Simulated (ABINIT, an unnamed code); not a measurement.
# MgTe (F-43m): G0W0 with ABINIT, start to end, part 2 of 3

Aim: the G0W0 gap of MgTe (F-43m) on LDA, step by step.

ABINIT 10.8.3; LDA and many-body steps on it, plane waves. Known limits of the many-body steps: not at the basis limit; exchange with frozen shells missing; no spin-orbit coupling.

So far. Step 2 (Ground state): The gap is direct, at Γ.

## (3) Bands along the symmetry lines

Level of this step: DFT, LDA, plane waves, norm-conserving pseudopotentials (ABINIT).

Levels along a band path, at the cheap level, show where the edges lie and whether the meshes to come will hold them.

Contents of run.abi:

```
acell 3*1.0 Angstrom
rprim 
  0.000000000000 3.231998823900 3.231998823900
  3.231998823900 0.000000000000 3.231998823900
  3.231998823900 3.231998823900 0.000000000000
ntypat 2
znucl 12 52
natom 2
typat 1 2
xred 
  0.000000000000 0.000000000000 0.000000000000
  0.750000000000 0.750000000000 0.750000000000
pp_dirpath "pseudos"
pseudos "Mg.upf, Te.upf"
ecut 38
iscf -2
irdden 1
kptopt 0
nkpt 50
kpt 
  0.00000000 0.00000000 0.00000000
  -0.06250000 -0.06250000 0.00000000
  -0.12500000 -0.12500000 0.00000000
  -0.18750000 -0.18750000 0.00000000
  -0.25000000 -0.25000000 0.00000000
  -0.31250000 -0.31250000 0.00000000
  -0.37500000 -0.37500000 0.00000000
  -0.43750000 -0.43750000 0.00000000
  -0.50000000 -0.50000000 0.00000000
  -0.48437500 -0.48437500 0.03125000
  -0.46875000 -0.46875000 0.06250000
  -0.45312500 -0.45312500 0.09375000
  -0.43750000 -0.43750000 0.12500000
  -0.42187500 -0.42187500 0.15625000
  -0.40625000 -0.40625000 0.18750000
  -0.39062500 -0.39062500 0.21875000
  -0.37500000 -0.37500000 0.25000000
  -0.37500000 0.00000000 0.37500000
  -0.32812500 0.00000000 0.32812500
  -0.28125000 0.00000000 0.28125000
  -0.23437500 0.00000000 0.23437500
  -0.18750000 0.00000000 0.18750000
  -0.14062500 0.00000000 0.14062500
  -0.09375000 0.00000000 0.09375000
  -0.04687500 0.00000000 0.04687500
  0.00000000 0.00000000 0.00000000
  0.00000000 0.00000000 0.06250000
  0.00000000 0.00000000 0.12500000
  0.00000000 0.00000000 0.18750000
  0.00000000 0.00000000 0.25000000
  0.00000000 0.00000000 0.31250000
  0.00000000 0.00000000 0.37500000
  0.00000000 0.00000000 0.43750000
  -0.00000000 -0.00000000 0.50000000
  -0.06250000 -0.03125000 0.46875000
  -0.12500000 -0.06250000 0.43750000
  -0.18750000 -0.09375000 0.40625000
  -0.25000000 -0.12500000 0.37500000
  -0.31250000 -0.15625000 0.34375000
  -0.37500000 -0.18750000 0.31250000
  -0.43750000 -0.21875000 0.28125000
  -0.50000000 -0.25000000 0.25000000
  -0.50000000 -0.28125000 0.21875000
  -0.50000000 -0.31250000 0.18750000
  -0.50000000 -0.34375000 0.15625000
  -0.50000000 -0.37500000 0.12500000
  -0.50000000 -0.40625000 0.09375000
  -0.50000000 -0.43750000 0.06250000
  -0.50000000 -0.46875000 0.03125000
  -0.50000000 -0.50000000 0.00000000
istwfk *1
nband 20
nbdbuf 2
tolwfr 1e-08
nstep 40
prtwf 0
prtvol 0
indata_prefix "in"
outdata_prefix "out"
tmpdata_prefix "tmp"
```

Run with:

```bash
$ OMP_NUM_THREADS=1 mpirun -n 4 abinit run.abi > log
```

Numbers of over 12 decimals in the logs are rounded to 6 here.

Output:

```text
.Version 10.8.3 of ABINIT. v10.8.2 released Aug 2026.

 Symmetries : space group F-4 3 m (#216); Bravais cF (face-center cubic)
[... echo of the input left out ...]
== DATASET  1 ==================================================================
-   mpi_nproc: 4, omp_nthreads: 1 (-1 if OMP is not activated)

--- !DatasetInfo
iteration_state: {dtset: 1, }
dimensions: {natom: 2, nkpt: 50, mband: 20, nsppol: 1, nspinor: 1, nspden: 1, mpw: 5120, }
cutoff_energies: {ecut:  38.0, pawecutdg:  -1.0, }
electrons: {nelect:   2.60000000E+01, charge:   0.00000000E+00, occopt:   1.00000000E+00, tsmear:   1.00000000E-02, }

 Real(R)+Recip(G) space primitive vectors, cartesian coordinates (Bohr,Bohr^-1):
 R(1)=  0.0000000  6.1075926  6.1075926  G(1)= -0.0818653  0.0818653  0.0818653
 R(2)=  6.1075926  0.0000000  6.1075926  G(2)=  0.0818653 -0.0818653  0.0818653
 R(3)=  6.1075926  6.1075926  0.0000000  G(3)=  0.0818653  0.0818653 -0.0818653
 Unit cell volume ucvol=  4.5565924E+02 bohr^3
 Angles (23,13,12)=  6.00000000E+01  6.00000000E+01  6.00000000E+01 degrees

 getcut: wavevector=  0.0000  0.0000  0.0000  ngfft=  48  48  48
         ecut(hartree)=     38.000   => boxcut(ratio)=   2.00262

--- Pseudopotential description ------------------------------------------------
- Mg Generated using ONCVPSP code by D. R. Hamann
- 12.00000  10.00000  180309                  znucl, zion, pspdat
12 -1012 1 -1 1510                            pspcod,pspxc,lmax,lloc,mmax
     nproj     2     2     0
  pspatm : epsatm=    9.23542517
         --- l  ekb(1:nproj) -->
             0    2.239033   -0.828749
             1   -6.545315   -2.523783
 pspatm: atomic psp has been read  and splines computed

- Te Generated using ONCVPSP code by D. R. Hamann
- 52.00000  16.00000  180309                  znucl, zion, pspdat
12 -1012 2 -1 1278                            pspcod,pspxc,lmax,lloc,mmax
     nproj     2     2     2
  pspatm : epsatm=   36.15519577
         --- l  ekb(1:nproj) -->
             0    6.378114    0.800275
[...]
pspatm: atomic psp has been read  and splines computed

--------------------------------------------------------------------------------

================================================================================
 prteigrs : about to open file out_EIG
 Non-SCF case, kpt    1 (  0.00000  0.00000  0.00000), residuals and eigenvalues=
  4.01E-09  9.74E-10  2.87E-09  6.67E-09  1.27E-09  1.44E-09  5.33E-09  1.24E-09
  6.01E-09  5.11E-09  7.74E-10  2.06E-09  3.63E-09  2.15E-09  2.78E-09  4.58E-09
  8.83E-09  5.94E-09  7.36E-09  1.16E-08
 -2.6815E+00 -1.4842E+00 -1.4842E+00 -1.4842E+00 -1.2347E+00 -1.2347E+00
 -1.2347E+00 -1.2344E+00 -1.2344E+00 -3.2392E-01  5.3915E-02  5.3915E-02
  5.3915E-02  1.3392E-01  2.5276E-01  2.5276E-01  2.5276E-01  3.6801E-01
  3.7250E-01  3.7250E-01
 Non-SCF case, kpt    2 ( -0.06250 -0.06250  0.00000), residuals and eigenvalues=
[...]
3.7441E-01  3.7766E-01
 Non-SCF case, kpt    3 ( -0.12500 -0.12500  0.00000), residuals and eigenvalues=
[...]
3.69E-09  2.56E-09  1.33E-05  2.42E-05
[...]
3.8014E-01  4.0192E-01
[...]
Non-SCF case, kpt   49 ( -0.50000 -0.46875  0.03125), residuals and eigenvalues=
[...]
4.7048E-01  4.7303E-01
 Non-SCF case, kpt   50 ( -0.50000 -0.50000  0.00000), residuals and eigenvalues=
[...]
-1.2347E+00 -1.2344E+00 -1.2344E+00 -2.9550E-01 -5.8950E-02  1.0387E-02
  1.0387E-02  1.5397E-01  1.8013E-01  4.0310E-01  4.0310E-01  4.0730E-01
  4.7530E-01  4.7534E-01

--- !ResultsGS
iteration_state: {dtset: 1, }
comment   : Summary of ground state results
lattice_vectors:
- [  0.0000000,   6.1075926,   6.1075926, ]
- [  6.1075926,   0.0000000,   6.1075926, ]
- [  6.1075926,   6.1075926,   0.0000000, ]
lattice_lengths: [   8.63744,    8.63744,    8.63744, ]
lattice_angles: [ 60.000,  60.000,  60.000, ] # degrees, (23, 13, 12)
lattice_volume:   4.5565924E+02
convergence: {deltae:  0.000E+00, res2:  0.000E+00, residm:  9.993E-09, diffor:  0.000E+00, }
etotal    :  -1.63973087E+02
entropy   :   0.00000000E+00
fermie    :   5.39146379E-02
cartesian_stress_tensor: null
pressure_GPa: null
xred      :
- [  0.0000E+00,   0.0000E+00,   0.0000E+00, Mg]
- [  7.5000E-01,   7.5000E-01,   7.5000E-01, Te]
cartesian_forces: null
force_length_stats: {min: null, max: null, mean: null, }

 Integrated electronic density in atomic spheres:
 ------------------------------------------------
 Atom  Sphere_radius  Integrated_density
[...]
================================================================================

 ----iterations are completed or convergence reached----

 Mean square residual over all n,k,spin=   38.221E-10; max=  99.925E-10
 reduced coordinates (array xred) for    2 atoms
       0.000000000000      0.000000000000      0.000000000000
       0.750000000000      0.750000000000      0.750000000000

 cartesian coordinates (angstrom) at end:
[...]
length scales=  1.889726125908  1.889726125908  1.889726125908 bohr
              =  1.000000000000  1.000000000000  1.000000000000 angstroms
 prteigrs : about to open file out_EIG
 Eigenvalues (hartree) for nkpt=  50  k points:
 kpt#   1, nband= 20, wtk=  1.00000, kpt=  0.0000  0.0000  0.0000 (reduced coord)
[...]
kpt#   2, nband= 20, wtk=  1.00000, kpt= -0.0625 -0.0625  0.0000 (reduced coord)
[...]
kpt#   3, nband= 20, wtk=  1.00000, kpt= -0.1250 -0.1250  0.0000 (reduced coord)
[...]
kpt#  49, nband= 20, wtk=  1.00000, kpt= -0.5000 -0.4687  0.0313 (reduced coord)
[...]
0.40024    0.40565    0.47048    0.47303
 kpt#  50, nband= 20, wtk=  1.00000, kpt= -0.5000 -0.5000  0.0000 (reduced coord)
  -2.68154   -1.48420   -1.48420   -1.48420   -1.23475   -1.23470   -1.23470   -1.23443
  -1.23441   -0.29550   -0.05895    0.01039    0.01039    0.15397    0.18013    0.40310
   0.40310    0.40730    0.47530    0.47534

== END DATASET(S) ==============================================================
================================================================================

 -outvars: echo values of variables after computation  --------
            nband          20
             nkpt          50
          spgroup         216
 [... the other variables as echoed above ...]

 Calculation completed.
```

This step gave:

| Quantity | Value |
| --- | --- |
| gap | 2.177 eV |
| k of the valence top | 0, 0, 0 |
| k of the conduction bottom | 0, 0, 0 |
| least direct gap | 2.177 eV |

The gap is 2.177 eV, as in the run before at this level.

The electronic bands at the labelled points (eV, zero at the top of the highest filled band):

```tsv
point	band 10	band 11	band 12	band 13	band 14	band 15	band 16	band 17
Γ	-10.28	0.00	0.00	0.00	2.18	5.41	5.41	5.41
halfway	-9.93	-1.95	-0.68	-0.68	3.86	4.07	6.67	7.01
X	-9.51	-3.07	-1.18	-1.18	2.72	3.43	9.50	9.50
halfway	-9.51	-3.00	-1.48	-1.12	2.97	3.88	8.83	8.88
U	-9.52	-2.82	-1.96	-0.96	3.34	5.12	7.79	7.87
jump to K	-9.52	-2.82	-1.96	-0.96	3.34	5.12	7.79	7.87
halfway	-9.91	-2.20	-1.01	-0.22	4.13	5.24	5.83	5.99
Γ	-10.28	0.00	0.00	0.00	2.18	5.41	5.41	5.41
halfway	-10.02	-2.01	-0.23	-0.23	3.28	5.74	5.74	5.96
L	-9.70	-3.25	-0.42	-0.42	3.06	5.47	5.47	7.18
halfway	-9.61	-2.98	-1.48	-0.78	4.21	4.77	6.61	7.14
W	-9.50	-2.71	-1.89	-1.46	4.48	5.54	6.08	6.32
halfway	-9.50	-2.93	-1.51	-1.33	3.38	4.15	7.75	8.12
X	-9.51	-3.07	-1.18	-1.18	2.72	3.43	9.50	9.50
```

The electronic bands as a text plot (rows in eV, shown from -8.0 to 6.6 only):

```
    6.3 |    +              ++++             ++      +++++++
    5.7 | +++              +++++++++++  +++++++++++++    ++
    5.1 |++++             +     +++++++++++       ++++ ++  ++
    4.5 |    +           +    ++                      ++++++
    3.9 |    ++++++    ++  +++  +++                  +      ++++
    3.3 |  ++   +++++++ +++        ++      ++++++++++        ++ +
    2.7 | +        +++++             +  +++                    ++
    2.1 |+                            ++
    1.5 |
    0.8 |
    0.2 |**                        ******
   -0.4 | ****              **********  **************
   -1.0 |  ** **************    *  **    **         *****     ***
   -1.6 |    *         ***  **** **        *          *********
   -2.2 |     ****        **    *           *            *
   -2.8 |         **************             ***     ************
   -3.4 |                                       *****
   -4.0 |
   -4.6 |
   -5.3 |
   -5.9 |
   -6.5 |
   -7.1 |
   -7.7 |
         Γ           X  U|K            Γ         L        W     X
```

## (4) Empty states on the mesh, 4×4×4 mesh, 134 bands

The sums over transitions need many empty states on a uniform mesh; this step solves for them.

Contents of run.abi:

```
acell 3*1.0 Angstrom
rprim 
  0.000000000000 3.231998823900 3.231998823900
  3.231998823900 0.000000000000 3.231998823900
  3.231998823900 3.231998823900 0.000000000000
ntypat 2
znucl 12 52
natom 2
typat 1 2
xred 
  0.000000000000 0.000000000000 0.000000000000
  0.750000000000 0.750000000000 0.750000000000
pp_dirpath "pseudos"
pseudos "Mg.upf, Te.upf"
ecut 38
ngkpt 4 4 4
nshiftk 1
shiftk 0 0 0
kptopt 1
chksymbreak 0
iscf -2
irdden 1
istwfk *1
nband 134
nbdbuf 12
tolwfr 1e-09
nstep 60
prtvol 0
indata_prefix "in"
outdata_prefix "out"
tmpdata_prefix "tmp"
```

Output:

```text
.Version 10.8.3 of ABINIT. v10.8.2 released Aug 2026.

 Symmetries : space group F-4 3 m (#216); Bravais cF (face-center cubic)
[... echo of the input left out ...]
== DATASET  1 ==================================================================
-   mpi_nproc: 4, omp_nthreads: 1 (-1 if OMP is not activated)

--- !DatasetInfo
iteration_state: {dtset: 1, }
dimensions: {natom: 2, nkpt: 8, mband: 134, nsppol: 1, nspinor: 1, nspden: 1, mpw: 5120, }
cutoff_energies: {ecut:  38.0, pawecutdg:  -1.0, }
electrons: {nelect:   2.60000000E+01, charge:   0.00000000E+00, occopt:   1.00000000E+00, tsmear:   1.00000000E-02, }

 Real(R)+Recip(G) space primitive vectors, cartesian coordinates (Bohr,Bohr^-1):
 R(1)=  0.0000000  6.1075926  6.1075926  G(1)= -0.0818653  0.0818653  0.0818653
 R(2)=  6.1075926  0.0000000  6.1075926  G(2)=  0.0818653 -0.0818653  0.0818653
 R(3)=  6.1075926  6.1075926  0.0000000  G(3)=  0.0818653  0.0818653 -0.0818653
 Unit cell volume ucvol=  4.5565924E+02 bohr^3
 Angles (23,13,12)=  6.00000000E+01  6.00000000E+01  6.00000000E+01 degrees

 getcut: wavevector=  0.0000  0.0000  0.0000  ngfft=  48  48  48
         ecut(hartree)=     38.000   => boxcut(ratio)=   2.00262

--- Pseudopotential description ------------------------------------------------
- Mg Generated using ONCVPSP code by D. R. Hamann
- 12.00000  10.00000  180309                  znucl, zion, pspdat
12 -1012 1 -1 1510                            pspcod,pspxc,lmax,lloc,mmax
     nproj     2     2     0
  pspatm : epsatm=    9.23542517
         --- l  ekb(1:nproj) -->
             0    2.239033   -0.828749
             1   -6.545315   -2.523783
 pspatm: atomic psp has been read  and splines computed

- Te Generated using ONCVPSP code by D. R. Hamann
- 52.00000  16.00000  180309                  znucl, zion, pspdat
12 -1012 2 -1 1278                            pspcod,pspxc,lmax,lloc,mmax
     nproj     2     2     2
  pspatm : epsatm=   36.15519577
         --- l  ekb(1:nproj) -->
             0    6.378114    0.800275
[...]
pspatm: atomic psp has been read  and splines computed

--------------------------------------------------------------------------------

================================================================================
 prteigrs : about to open file out_EIG
 Non-SCF case, kpt    1 (  0.00000  0.00000  0.00000), residuals and eigenvalues=
  1.12E-10  4.17E-10  4.60E-10  4.56E-10  1.12E-10  1.40E-10  1.29E-10  1.13E-10
  8.10E-11  6.72E-11  3.66E-11  1.79E-10  4.98E-10  1.91E-10  1.42E-10  1.71E-10
  5.16E-10  2.20E-10  1.66E-10  6.50E-10  2.27E-10  3.41E-10  4.85E-10  4.06E-10
[...]
3.09E-06  1.04E-05  7.16E-05  9.39E-04  1.63E-04  4.61E-04
 -2.6815E+00 -1.4842E+00 -1.4842E+00 -1.4842E+00 -1.2347E+00 -1.2347E+00
 -1.2347E+00 -1.2344E+00 -1.2344E+00 -3.2392E-01  5.3915E-02  5.3915E-02
[...]
2.9021E+00  2.9022E+00  2.9026E+00  2.9026E+00  2.9027E+00  2.9065E+00
  2.9362E+00  2.9366E+00
 prteigrs : prtvol=0 or 1, do not print more k-points.

--- !ResultsGS
iteration_state: {dtset: 1, }
comment   : Summary of ground state results
lattice_vectors:
- [  0.0000000,   6.1075926,   6.1075926, ]
- [  6.1075926,   0.0000000,   6.1075926, ]
- [  6.1075926,   6.1075926,   0.0000000, ]
lattice_lengths: [   8.63744,    8.63744,    8.63744, ]
lattice_angles: [ 60.000,  60.000,  60.000, ] # degrees, (23, 13, 12)
lattice_volume:   4.5565924E+02
convergence: {deltae:  0.000E+00, res2:  0.000E+00, residm:  9.964E-10, diffor:  0.000E+00, }
etotal    :  -1.63973087E+02
entropy   :   0.00000000E+00
fermie    :   5.39146379E-02
cartesian_stress_tensor: null
pressure_GPa: null
xred      :
- [  0.0000E+00,   0.0000E+00,   0.0000E+00, Mg]
- [  7.5000E-01,   7.5000E-01,   7.5000E-01, Te]
cartesian_forces: null
force_length_stats: {min: null, max: null, mean: null, }

 Integrated electronic density in atomic spheres:
 ------------------------------------------------
 Atom  Sphere_radius  Integrated_density
[...]
================================================================================

 ----iterations are completed or convergence reached----

 Mean square residual over all n,k,spin=   40.726E-11; max=  99.636E-11
 reduced coordinates (array xred) for    2 atoms
       0.000000000000      0.000000000000      0.000000000000
       0.750000000000      0.750000000000      0.750000000000

 cartesian coordinates (angstrom) at end:
    1      0.000000     0.000000     0.000000
    2      4.847998     4.847998     4.847998
 length scales=  1.889726125908  1.889726125908  1.889726125908 bohr
              =  1.000000000000  1.000000000000  1.000000000000 angstroms
 prteigrs : about to open file out_EIG
 Eigenvalues (hartree) for nkpt=   8  k points:
 kpt#   1, nband=134, wtk=  0.01563, kpt=  0.0000  0.0000  0.0000 (reduced coord)
[...]
2.53831    2.56428    2.56428    2.56428    2.56710    2.56710    2.59867    2.59867
   2.59867    2.72553    2.79881    2.79881    2.79881    2.90212    2.90213    2.90218
   2.90262    2.90263    2.90274    2.90646    2.93622    2.93656
 prteigrs : prtvol=0 or 1, do not print more k-points.

== END DATASET(S) ==============================================================
================================================================================

 -outvars: echo values of variables after computation  --------
            nband         134
             nkpt           8
          spgroup         216
 [... the other variables as echoed above ...]

 Calculation completed.
```

This step gave:

```
gap                                                           : 2.177 eV
k of the valence top                                          : 0, 0, 0
k of the conduction bottom                                    : 0, 0, 0
least direct gap                                              : 2.177 eV
k points computed                                             : 8
lowest point of the top converged band, above the valence top : 72.6985 eV
```

On this mesh the gap is 2.177 eV.

## (5) Screening, 4×4×4 mesh, 122 bands, screening to 176.9 eV

The RPA dielectric matrix is built and inverted for each q.

This step: RPA screening on LDA, plane waves, norm-conserving pseudopotentials.

run.abi, as its differences from that of step 4:

```diff
@@ -20,10 +20,11 @@
 chksymbreak 0
-iscf -2
-irdden 1
 istwfk *1
-nband 134
-nbdbuf 12
-tolwfr 1e-09
-nstep 60
-prtvol 0
+occopt 1
+irdwfk 1
+optdriver 3
+nband 122
+ecuteps 6.5
+inclvkb 2
+awtr 1
+symchi 1
 indata_prefix "in"
```

Output:

```text
.Version 10.8.3 of ABINIT. v10.8.2 released Aug 2026.

 Symmetries : space group F-4 3 m (#216); Bravais cF (face-center cubic)
[... echo of the input left out ...]
== DATASET  1 ==================================================================
-   mpi_nproc: 4, omp_nthreads: 1 (-1 if OMP is not activated)

--- !DatasetInfo
iteration_state: {dtset: 1, }
dimensions: {natom: 2, nkpt: 8, mband: 122, nsppol: 1, nspinor: 1, nspden: 1, mpw: 5120, }
cutoff_energies: {ecut:  38.0, pawecutdg:  -1.0, }
electrons: {nelect:   2.60000000E+01, charge:   0.00000000E+00, occopt:   1.00000000E+00, tsmear:   1.00000000E-02, }

 SCREENING: Calculation of the susceptibility and dielectric matrices

 Based on a program developped by R.W. Godby, V. Olevano, G. Onida, and L. Reining.
 Incorporated in ABINIT by V. Olevano, G.-M. Rignanese, and M. Torrent.
.Using double precision arithmetic ; gwpc =  8

[... cell and pseudopotentials left out ...]
--------------------------------------------------------------------------------

 ==== K-mesh for the wavefunctions ====
 Number of points in the irreducible wedge :     8
[... list of points left out ...]
 Together with 24 symmetry operations and time-reversal symmetry
 yields    64 points in the full Brillouin Zone.

 ==== Q-mesh for the screening function ====
 Number of points in the irreducible wedge :     8
[... list of points left out ...]
 Together with 24 symmetry operations and time-reversal symmetry
 yields    64 points in the full Brillouin Zone.

 setmesh: FFT mesh size selected  =    36x   36x   36
          total number of points  =        46656

 vcoul_init : cutoff-mode = AUXILIARY_FUNCTION
 q-points for optical limit:   1
     1)      0.000010    0.000020    0.000030

- screening: taking advantage of time-reversal symmetry
- Maximum band index for partially occupied states nbvw = 13
- Remaining bands to be divided among processors   nbcw = 109
- Number of bands treated by each node ~27

 Number of electrons calculated from density =   26.0000; Expected =   26.0000
 average of density, n =  0.057060
 r_s =    1.6114
 omega_plasma =   23.0421 [eV]

 calculating chi0 at frequencies [eV] :
  1    0.000000E+00    0.000000E+00
  2    0.000000E+00    2.304211E+01

--------------------------------------------------------------------------------
  q-point number  1        q = ( 0.000000, 0.000000, 0.000000) [r.l.u.]
--------------------------------------------------------------------------------
[... chi0 elements left out ...]
 For q-point:  0.000010 0.000020 0.000030
  dielectric constant =   6.7281
  dielectric constant without local fields =   7.8647

  Average fulfillment of the sum rule on Im[epsilon] for q-point    1 :     67.89  [%]
[... wings left out ...]
  q-point number  2        q = ( 0.250000, 0.000000, 0.000000) [r.l.u.]
--------------------------------------------------------------------------------
[... chi0 elements left out ...]
  Average fulfillment of the sum rule on Im[epsilon] for q-point    2 :     82.94  [%]

 [... 6 further q-points ...]
```

This step gave:

| Quantity | Value |
| --- | --- |
| ε∞ with local fields, on this mesh, along the program's q direction | 6.728 |
| the same without local fields | 7.865 |
| plasma frequency | 23.04 eV |
| plane waves in the screening matrix | 339 |

Local fields lower ε∞ by 14 %.

[end of part 2 of 3]

[Paths, hosts, dates, memory and timing lines, banners, echoed tables and standing remarks are left out of the program output.]

[Logs are printed without paths, hosts, clocks, repeated set-up lines and the standing remarks that a program may print on its own settings, such as how far it seeks lower states.]

[Runs of the session that timed out or met a known fault of the program may be left out.]

[Hosts, paths, dates, database ids (printed as entryN), source tags and the programs' standing remarks are cut or masked in the printed files.]

[G0W0 gaps are taken among the corrected bands and points alone; a level outside them can change the order at an edge.]

[Where the unnamed code stands beside ABINIT at settings called matched, ABINIT's density can come from a denser mesh and the files from another edition; pairs whose starting gaps differed by over 0.03 eV were left out, so agreement reads better than it is.]
